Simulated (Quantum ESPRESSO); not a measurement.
# Tuning a hybrid functional on AlP, part 2 of 3

Aim: the gap of AlP for a series of mixing parameters, and the slope.

Quantum ESPRESSO 7.5; DFT PBE, scalar-relativistic, plane waves, PseudoDojo norm-conserving pseudopotentials, table sr-pbe-0.4.1-standard (the session's first sound run).

So far, gap on the ground-state mesh (eV): step 2 (ground state) 1.57.

The database entry behind the starting cell differs from later determinations by our own check (0.1 to 0.3 % short, probably kX units), so it need not match the best structure at ambient conditions.

## 3. Hybrid run, α = 0.01

A share α of the semilocal exchange (in the screened form, of its short-range part) is replaced by exact exchange; cell, mesh and files are the same in all hybrid runs, which are listed by α.

This step: DFT HSE-type hybrid, scalar-relativistic, plane waves, PseudoDojo norm-conserving pseudopotentials, table sr-pbe-0.4.1-standard (Quantum ESPRESSO 7.5).

Input file scf.in:

```
&CONTROL
  calculation = 'scf'
  prefix      = 'x'
  outdir      = './tmp'
  pseudo_dir  = './pseudo'
  tprnfor     = .false.
  tstress     = .false.
/
&SYSTEM
  ibrav        = 0
  nat          = 2
  ntyp         = 2
  ecutwfc      = 44.0
  input_dft    = 'hse'
  occupations  = 'fixed'
  nbnd         = 6
  nqx1         = 3
  nqx2         = 3
  nqx3         = 3
  ecutfock     = 66
  exx_fraction = 0.01
/
&ELECTRONS
  conv_thr         = 1.0d-08
  mixing_beta      = 0.7
  electron_maxstep = 100
/
ATOMIC_SPECIES
 Al     26.9815  Al.upf
 P      30.9738  P.upf
CELL_PARAMETERS angstrom
     0.000000000    2.725500000    2.725500000
     2.725500000    0.000000000    2.725500000
     2.725500000    2.725500000    0.000000000
ATOMIC_POSITIONS crystal
 Al     0.000000000   0.000000000   0.000000000
 P      0.750000000   0.750000000   0.750000000
K_POINTS automatic
 6 6 6 0 0 0
```

The run is started by

```console
> OMP_NUM_THREADS=1 mpirun -n 8 pw.x -nk 8 -in scf.in > scf.out
```

The log of the run:

```text
[banner, memory and clock lines left out]
Program PWSCF v.7.5

     IMPORTANT: XC functional enforced from input :
     Exchange-correlation= HSE
                           (   1   4  12   4   0   0   0)
     EXX-fraction              =        0.25
     Any further DFT definition will be discarded
     Please, verify this is what you really want

     EXX fraction changed:   0.01
     Message from routine setup :
     BEWARE: nonlinear core correction is not consistent with hybrid XC
     Message from routine setup:
     using ibrav=0 with symmetry is DISCOURAGED, use correct ibrav instead

     EXX: q-point mesh:     3    3    3
     EXX: setup a grid of 189 q-points centered on each k-point
     (set verbosity='high' to see the list)

     G-vector sticks info

     bravais-lattice index     =            0
     lattice parameter (alat)  =       7.2838  a.u.
     unit-cell volume          =     273.2531 (a.u.)^3
     number of atoms/cell      =            2
     number of atomic types    =            2
     number of electrons       =         8.00
     number of Kohn-Sham states=            6
     kinetic-energy cutoff     =      44.0000  Ry
     charge density cutoff     =     176.0000  Ry
     cutoff for Fock operator  =      66.0000  Ry
     scf convergence threshold =      1.0E-08
     mixing beta               =       0.7000
     number of iterations used =            8  plain     mixing
     Exchange-correlation= HSE
                           (   1   4  12   4   0   0   0)
     EXX-fraction              =        0.01

     celldm(1)=   7.283834  celldm(2)=   0.000000  celldm(3)=   0.000000
     celldm(4)=   0.000000  celldm(5)=   0.000000  celldm(6)=   0.000000

     crystal axes: (cart. coord. in units of alat)
               a(1) = (   0.000000   0.707107   0.707107 )
               a(2) = (   0.707107   0.000000   0.707107 )
               a(3) = (   0.707107   0.707107   0.000000 )

     reciprocal axes: (cart. coord. in units 2 pi/alat)
               b(1) = ( -0.707107  0.707107  0.707107 )
               b(2) = (  0.707107 -0.707107  0.707107 )
               b(3) = (  0.707107  0.707107 -0.707107 )

     PseudoPot. # 1 for Al read from file:
     ./pseudo/Al.upf
     Pseudo is Norm-conserving + core correction, Zval =  3.0
     Using radial grid of 1876 points,  6 beta functions with:
                l(1) =   0
                l(2) =   0
                l(3) =   1
                l(4) =   1
                l(5) =   2
                l(6) =   2

     PseudoPot. # 2 for P  read from file:
     ./pseudo/P.upf
     Pseudo is Norm-conserving + core correction, Zval =  5.0
     Using radial grid of 1298 points,  6 beta functions with:
                l(1) =   0
                l(2) =   0
                l(3) =   1
                l(4) =   1
                l(5) =   2
                l(6) =   2

     atomic species   valence    mass     pseudopotential
     Al                3.00    26.98150     Al( 1.00)
     P                 5.00    30.97380     P ( 1.00)

     24 Sym. Ops. (no inversion) found

   Cartesian axes

     site n.     atom                  positions (alat units)
         1        Al     tau(   1) = (   0.0000000   0.0000000   0.0000000  )
         2        P      tau(   2) = (   1.0606602   1.0606602   1.0606602  )

     number of k points=    16
                       cart. coord. in units 2pi/alat
        k(    1) = (   0.0000000   0.0000000   0.0000000), wk =   0.0092593
        k(    2) = (   0.1178511   0.1178511  -0.1178511), wk =   0.0740741
        k(    3) = (   0.2357023   0.2357023  -0.2357023), wk =   0.0740741
        k(    4) = (  -0.3535534  -0.3535534   0.3535534), wk =   0.0370370
        k(    5) = (   0.2357023   0.0000000  -0.0000000), wk =   0.0555556
        k(    6) = (   0.3535534   0.1178511  -0.1178511), wk =   0.2222222
        k(    7) = (  -0.2357023  -0.4714045   0.4714045), wk =   0.2222222
        k(    8) = (  -0.1178511  -0.3535534   0.3535534), wk =   0.2222222
        k(    9) = (   0.0000000  -0.2357023   0.2357023), wk =   0.1111111
        k(   10) = (   0.4714045   0.0000000  -0.0000000), wk =   0.0555556
        k(   11) = (  -0.1178511  -0.5892557   0.5892557), wk =   0.2222222
        k(   12) = (  -0.0000000  -0.4714045   0.4714045), wk =   0.1111111
        k(   13) = (  -0.7071068   0.0000000   0.0000000), wk =   0.0277778
        k(   14) = (  -0.2357023  -0.4714045   0.7071068), wk =   0.2222222
        k(   15) = (  -0.1178511  -0.3535534   0.5892557), wk =   0.2222222
        k(   16) = (  -0.7071068   0.2357023   0.0000000), wk =   0.1111111

     Dense  grid:    10849 G-vectors     FFT dimensions: (  32,  32,  32)

     EXX: ACE will be initialized later

     Initial potential from superposition of free atoms

     starting charge       7.9974, renormalised to       8.0000
     Starting wfcs are    8 randomized atomic wfcs

     per-process dynamical memory:    12.2 Mb

     Self-consistent Calculation

     iteration #  1     ecut=    44.00 Ry     beta= 0.70
     Davidson diagonalization with overlap
     ethr =  1.00E-02,  avg # of iterations =  3.8

     total energy              =     -18.55325841 Ry
     estimated scf accuracy    <       0.09182618 Ry

     iteration #  2     ecut=    44.00 Ry     beta= 0.70
     Davidson diagonalization with overlap
     ethr =  1.15E-03,  avg # of iterations =  2.0

     total energy              =     -18.57457330 Ry
     estimated scf accuracy    <       0.01120712 Ry

     iteration #  3     ecut=    44.00 Ry     beta= 0.70
     Davidson diagonalization with overlap
     ethr =  1.40E-04,  avg # of iterations =  4.8

     total energy              =     -18.57610187 Ry
     estimated scf accuracy    <       0.00055346 Ry

     iteration #  4     ecut=    44.00 Ry     beta= 0.70
     Davidson diagonalization with overlap
     ethr =  6.92E-06,  avg # of iterations =  4.1

     total energy              =     -18.57620287 Ry
     estimated scf accuracy    <       0.00010806 Ry

     iteration #  5     ecut=    44.00 Ry     beta= 0.70
     Davidson diagonalization with overlap
     ethr =  1.35E-06,  avg # of iterations =  4.1

     total energy              =     -18.57623338 Ry
     estimated scf accuracy    <       0.00004149 Ry

     iteration #  6     ecut=    44.00 Ry     beta= 0.70
     Davidson diagonalization with overlap
     ethr =  5.19E-07,  avg # of iterations =  2.4

     total energy              =     -18.57623900 Ry
     estimated scf accuracy    <       0.00000049 Ry

     iteration #  7     ecut=    44.00 Ry     beta= 0.70
     Davidson diagonalization with overlap
[...]
-6.4540   5.0838   5.0838   5.0838   8.4092   9.6460

          k = 0.1179 0.1179-0.1179 (  1354 PWs)   bands (ev):

    -6.1493   3.2067   4.8400   4.8400   8.7233  10.0813

          k = 0.2357 0.2357-0.2357 (  1356 PWs)   bands (ev):

    -5.3553   0.7301   4.4670   4.4670   8.1483  10.1283

          k =-0.3536-0.3536 0.3536 (  1350 PWs)   bands (ev):

    -4.7638  -0.4688   4.3167   4.3167   7.9098   9.8974

          k = 0.2357 0.0000-0.0000 (  1335 PWs)   bands (ev):

    -6.0465   3.3863   4.3333   4.3333   8.6764   9.7868

          k = 0.3536 0.1179-0.1179 (  1338 PWs)   bands (ev):

    -5.4029   1.4693   3.7431   3.9033   8.4852  10.0495

          k =-0.2357-0.4714 0.4714 (  1348 PWs)   bands (ev):

    -4.6436  -0.1112   3.0749   3.8782   8.4039  10.1760

          k =-0.1179-0.3536 0.3536 (  1347 PWs)   bands (ev):

    -4.8572   0.2877   2.8472   4.2570   8.8302  10.2130

          k = 0.0000-0.2357 0.2357 (  1354 PWs)   bands (ev):

    -5.6728   2.0281   3.4498   4.7757   9.4400  10.1340

          k = 0.4714 0.0000-0.0000 (  1347 PWs)   bands (ev):

    -4.9626   1.0585   3.3453   3.3453   7.2948   8.2699

          k =-0.1179-0.5893 0.5893 (  1343 PWs)   bands (ev):

    -4.3219   0.1556   2.3095   3.2288   7.3530   8.9876

          k =-0.0000-0.4714 0.4714 (  1336 PWs)   bands (ev):

    -4.2630   0.1743   1.5349   3.6074   7.9083  11.4906

          k =-0.7071 0.0000 0.0000 (  1362 PWs)   bands (ev):

    -4.0967  -0.2414   2.9684   2.9684   6.6470   7.5512

          k =-0.2357-0.4714 0.7071 (  1348 PWs)   bands (ev):

    -4.7262   0.6489   2.3947   3.4842   8.9378   9.9255

          k =-0.1179-0.3536 0.5893 (  1338 PWs)   bands (ev):

    -4.2621   0.0777   1.9391   3.0899   9.1325  10.0628

          k =-0.7071 0.2357 0.0000 (  1336 PWs)   bands (ev):

    -4.0592   0.0282   2.1583   2.4002   8.3947   9.4024

     highest occupied, lowest unoccupied level (ev):     5.0838    6.6470

!    total energy              =     -18.57623950 Ry
     estimated scf accuracy    <          1.7E-10 Ry

     convergence has been achieved in   9 iterations

     Using ACE for calculation of exact exchange

     EXX grid:     2445 G-vectors     FFT dimensions: (  20,  20,  20)
     ACE projected onto     6 (nbndproj) and applied to     6 (nbnd) bands

     EXX: now go back to refine exchange calculation

     per-process dynamical memory:   156.7 Mb

     Self-consistent Calculation

     iteration #  1     ecut=    44.00 Ry     beta= 0.70
     Davidson diagonalization with overlap
     ethr =  2.85E-10,  avg # of iterations =  8.0

     total energy              =     -18.56641590 Ry
     estimated scf accuracy    <       0.00000050 Ry

     iteration #  2     ecut=    44.00 Ry     beta= 0.70
     Davidson diagonalization with overlap
     ethr =  6.21E-09,  avg # of iterations =  2.0

     total energy              =     -18.56641595 Ry
     estimated scf accuracy    <       0.00000004 Ry

     iteration #  3     ecut=    44.00 Ry     beta= 0.70
     Davidson diagonalization with overlap
     ethr =  4.57E-10,  avg # of iterations =  2.0

     End of self-consistent calculation

          k = 0.0000 0.0000 0.0000 (  1363 PWs)   bands (ev):

[...]
k = 0.1179 0.1179-0.1179 (  1354 PWs)   bands (ev):

[...]
k = 0.2357 0.2357-0.2357 (  1356 PWs)   bands (ev):

[...]
k =-0.3536-0.3536 0.3536 (  1350 PWs)   bands (ev):

[...]
k = 0.2357 0.0000-0.0000 (  1335 PWs)   bands (ev):

[...]
k = 0.3536 0.1179-0.1179 (  1338 PWs)   bands (ev):

[...]
k =-0.2357-0.4714 0.4714 (  1348 PWs)   bands (ev):

[...]
k =-0.1179-0.3536 0.3536 (  1347 PWs)   bands (ev):

[...]
k = 0.0000-0.2357 0.2357 (  1354 PWs)   bands (ev):

[...]
k = 0.4714 0.0000-0.0000 (  1347 PWs)   bands (ev):

[...]
k =-0.1179-0.5893 0.5893 (  1343 PWs)   bands (ev):

[...]
k =-0.0000-0.4714 0.4714 (  1336 PWs)   bands (ev):

[...]
k =-0.7071 0.0000 0.0000 (  1362 PWs)   bands (ev):

[...]
k =-0.2357-0.4714 0.7071 (  1348 PWs)   bands (ev):

[...]
k =-0.1179-0.3536 0.5893 (  1338 PWs)   bands (ev):

[...]
k =-0.7071 0.2357 0.0000 (  1336 PWs)   bands (ev):

[...]
highest occupied, lowest unoccupied level (ev):     5.0647    6.6554

!    total energy              =     -18.56641595 Ry
     estimated scf accuracy    <          2.0E-09 Ry

     convergence has been achieved in   3 iterations

     Using ACE for calculation of exact exchange
     ACE projected onto     6 (nbndproj) and applied to     6 (nbnd) bands

     total energy              =     -18.56641597 Ry
     Harris-Foulkes estimate   =     -18.56641597 Ry
     est. exchange err (dexx)  =       0.00000002 Ry
     - averaged Fock potential =       0.07058381 Ry
     + Fock energy (ACE)       =      -0.03529522 Ry

     EXX: now go back to refine exchange calculation

     per-process dynamical memory:   156.9 Mb

     Self-consistent Calculation

     iteration #  1     ecut=    44.00 Ry     beta= 0.70
     Davidson diagonalization with overlap
     ethr =  4.57E-10,  avg # of iterations =  1.1

     Threshold (ethr) on eigenvalues was too large:
     Diagonalizing with lowered threshold

     Davidson diagonalization with overlap
     ethr =  1.55E-13,  avg # of iterations =  6.9

     End of self-consistent calculation

          k = 0.0000 0.0000 0.0000 (  1363 PWs)   bands (ev):

[...]
k = 0.1179 0.1179-0.1179 (  1354 PWs)   bands (ev):

[...]
k = 0.2357 0.2357-0.2357 (  1356 PWs)   bands (ev):

[...]
k =-0.3536-0.3536 0.3536 (  1350 PWs)   bands (ev):

[...]
k = 0.2357 0.0000-0.0000 (  1335 PWs)   bands (ev):

[...]
k = 0.3536 0.1179-0.1179 (  1338 PWs)   bands (ev):

[...]
k =-0.2357-0.4714 0.4714 (  1348 PWs)   bands (ev):

[...]
k =-0.1179-0.3536 0.3536 (  1347 PWs)   bands (ev):

[...]
k = 0.0000-0.2357 0.2357 (  1354 PWs)   bands (ev):

    -5.7376   2.0010   3.4298   4.7576   9.4626  10.1516

          k = 0.4714 0.0000-0.0000 (  1347 PWs)   bands (ev):

    -5.0246   1.0256   3.3194   3.3194   7.3071   8.2855

          k =-0.1179-0.5893 0.5893 (  1343 PWs)   bands (ev):

    -4.3807   0.1171   2.2825   3.2018   7.3644   9.0025

          k =-0.0000-0.4714 0.4714 (  1336 PWs)   bands (ev):

    -4.3223   0.1374   1.5041   3.5829   7.9227  11.5126

          k =-0.7071 0.0000 0.0000 (  1362 PWs)   bands (ev):

    -4.1542  -0.2826   2.9394   2.9394   6.6555   7.5645

          k =-0.2357-0.4714 0.7071 (  1348 PWs)   bands (ev):

    -4.7866   0.6135   2.3682   3.4633   8.9517   9.9437

          k =-0.1179-0.3536 0.5893 (  1338 PWs)   bands (ev):

    -4.3206   0.0395   1.9104   3.0670   9.1466  10.0816

          k =-0.7071 0.2357 0.0000 (  1336 PWs)   bands (ev):

    -4.1165  -0.0105   2.1295   2.3741   8.4057   9.4189

     highest occupied, lowest unoccupied level (ev):     5.0647    6.6555

!    total energy              =     -18.56641597 Ry
     estimated scf accuracy    <          4.5E-11 Ry

     convergence has been achieved in   1 iterations

     Using ACE for calculation of exact exchange
     ACE projected onto     6 (nbndproj) and applied to     6 (nbnd) bands

!!   total energy              =     -18.56641597 Ry
     Harris-Foulkes estimate   =     -18.56641597 Ry
     est. exchange err (dexx)  =          1.7E-11 Ry
     - averaged Fock potential =       0.07059052 Ry
     + Fock energy (ACE)       =      -0.03529530 Ry

     EXX self-consistency reached

     XML data file, charge density, pseudopotentials, collected wavefunctions
```

Run time: 3.9 s. Hardware: 8 MPI ranks of AMD EPYC 9B14 (Zen 4), shared host; peak memory 0.2 GiB.

This step gave:

* free energy: -252.6090 eV
* energy per atom: -126.3045 eV
* gap on the mesh of this run: 1.591 eV

At α = 0.01 the gap is 1.591 eV.

## 4. Hybrid run, α = 0.05

Against step 3, at the same geometry, the exact exchange changes.

scf.in: that of step 3 with these lines changed.

```diff
@@ -20,3 +20,3 @@
   ecutfock     = 66
-  exx_fraction = 0.01
+  exx_fraction = 0.05
 /
```

The log of the run:

```text
[banner, memory and clock lines left out]
Program PWSCF v.7.5

     IMPORTANT: XC functional enforced from input :
     Exchange-correlation= HSE
                           (   1   4  12   4   0   0   0)
     EXX-fraction              =        0.25
     Any further DFT definition will be discarded
     Please, verify this is what you really want

     EXX fraction changed:   0.05
     Message from routine setup :
     BEWARE: nonlinear core correction is not consistent with hybrid XC
[...]
estimated scf accuracy    <          7.5E-09 Ry

     convergence has been achieved in   1 iterations

     Using ACE for calculation of exact exchange
     ACE projected onto     6 (nbndproj) and applied to     6 (nbnd) bands

!!   total energy              =     -18.52718730 Ry
     Harris-Foulkes estimate   =     -18.52718730 Ry
     est. exchange err (dexx)  =          6.2E-09 Ry
     - averaged Fock potential =       0.35321118 Ry
     + Fock energy (ACE)       =      -0.17660877 Ry

     EXX self-consistency reached

     XML data file, charge density, pseudopotentials, collected wavefunctions
```

Elapsed: 3.9 s, on 8 MPI ranks; peak memory 0.19 GiB.

At α = 0.05 the gap is 1.702 eV, +111 meV from α = 0.01.

## 5. Hybrid run, α = 0.1

The geometry of step 4 again, with the exact exchange changed.

scf.in: that of step 4 with these lines changed.

```diff
@@ -20,3 +20,3 @@
   ecutfock     = 66
-  exx_fraction = 0.05
+  exx_fraction = 0.1
 /
```

The log of the run:

```text
[banner, memory and clock lines left out]
Program PWSCF v.7.5

     IMPORTANT: XC functional enforced from input :
     Exchange-correlation= HSE
                           (   1   4  12   4   0   0   0)
     EXX-fraction              =        0.25
     Any further DFT definition will be discarded
     Please, verify this is what you really want

     EXX fraction changed:   0.10
     Message from routine setup :
     BEWARE: nonlinear core correction is not consistent with hybrid XC
[...]
estimated scf accuracy    <          1.1E-09 Ry

     convergence has been achieved in   1 iterations

     Using ACE for calculation of exact exchange
     ACE projected onto     6 (nbndproj) and applied to     6 (nbnd) bands

!!   total energy              =     -18.47829630 Ry
     Harris-Foulkes estimate   =     -18.47829630 Ry
     est. exchange err (dexx)  =          3.4E-09 Ry
     - averaged Fock potential =       0.70708212 Ry
     + Fock energy (ACE)       =      -0.35354340 Ry

     EXX self-consistency reached

     XML data file, charge density, pseudopotentials, collected wavefunctions
```

The job ended after 4.6 s (8 MPI ranks; peak memory 0.19 GiB).

At α = 0.1 the gap is 1.843 eV, +141 meV from α = 0.05.

## 6. Hybrid run, α = 0.15

Against step 5, at the same geometry, the exact exchange changes.

scf.in: that of step 5 with these lines changed.

```diff
@@ -20,3 +20,3 @@
   ecutfock     = 66
-  exx_fraction = 0.1
+  exx_fraction = 0.15
 /
```

The log of the run:

```text
[banner, memory and clock lines left out]
Program PWSCF v.7.5

     IMPORTANT: XC functional enforced from input :
     Exchange-correlation= HSE
                           (   1   4  12   4   0   0   0)
     EXX-fraction              =        0.25
     Any further DFT definition will be discarded
     Please, verify this is what you really want

     EXX fraction changed:   0.15
     Message from routine setup :
     BEWARE: nonlinear core correction is not consistent with hybrid XC
[...]
estimated scf accuracy    <          2.7E-09 Ry

     convergence has been achieved in   1 iterations

     Using ACE for calculation of exact exchange
     ACE projected onto     6 (nbndproj) and applied to     6 (nbnd) bands

!!   total energy              =     -18.42956256 Ry
     Harris-Foulkes estimate   =     -18.42956256 Ry
     est. exchange err (dexx)  =          4.9E-09 Ry
     - averaged Fock potential =       1.06158941 Ry
     + Fock energy (ACE)       =      -0.53079264 Ry

     EXX self-consistency reached

     XML data file, charge density, pseudopotentials, collected wavefunctions
```

Run time: 5.3 s. Hardware: 8 MPI ranks; peak memory 0.2 GiB; 41 s of CPU time.

At α = 0.15 the gap is 1.986 eV, +143 meV from α = 0.1.

## 7. Hybrid run, α = 0.2

The geometry of step 6 again, with the exact exchange changed.

scf.in: that of step 6 with these lines changed.

```diff
@@ -20,3 +20,3 @@
   ecutfock     = 66
-  exx_fraction = 0.15
+  exx_fraction = 0.2
 /
```

The log of the run:

```text
[banner, memory and clock lines left out]
Program PWSCF v.7.5

     IMPORTANT: XC functional enforced from input :
     Exchange-correlation= HSE
                           (   1   4  12   4   0   0   0)
     EXX-fraction              =        0.25
     Any further DFT definition will be discarded
     Please, verify this is what you really want

     EXX fraction changed:   0.20
     Message from routine setup :
     BEWARE: nonlinear core correction is not consistent with hybrid XC
[...]
estimated scf accuracy    <          3.0E-09 Ry

     convergence has been achieved in   1 iterations

     Using ACE for calculation of exact exchange
     ACE projected onto     6 (nbndproj) and applied to     6 (nbnd) bands

!!   total energy              =     -18.38098226 Ry
     Harris-Foulkes estimate   =     -18.38098226 Ry
     est. exchange err (dexx)  =          5.8E-09 Ry
     - averaged Fock potential =       1.41670971 Ry
     + Fock energy (ACE)       =      -0.70836132 Ry

     EXX self-consistency reached

     XML data file, charge density, pseudopotentials, collected wavefunctions
```

The job ended after 5.3 s (8 MPI ranks; peak memory 0.19 GiB).

At α = 0.2 the gap is 2.132 eV, +146 meV from α = 0.15.

(Continued in part 3 of 3.)

[Launcher and loader lines and one remark on files are left out of these logs.]

[Logs are printed without paths, hosts, clocks, repeated set-up lines and the standing remarks that a program may print on its own settings, such as how far it seeks lower states.]

[Hosts, paths, dates, database ids (printed as entryN), source tags and the programs' standing remarks are cut or masked in the printed files.]
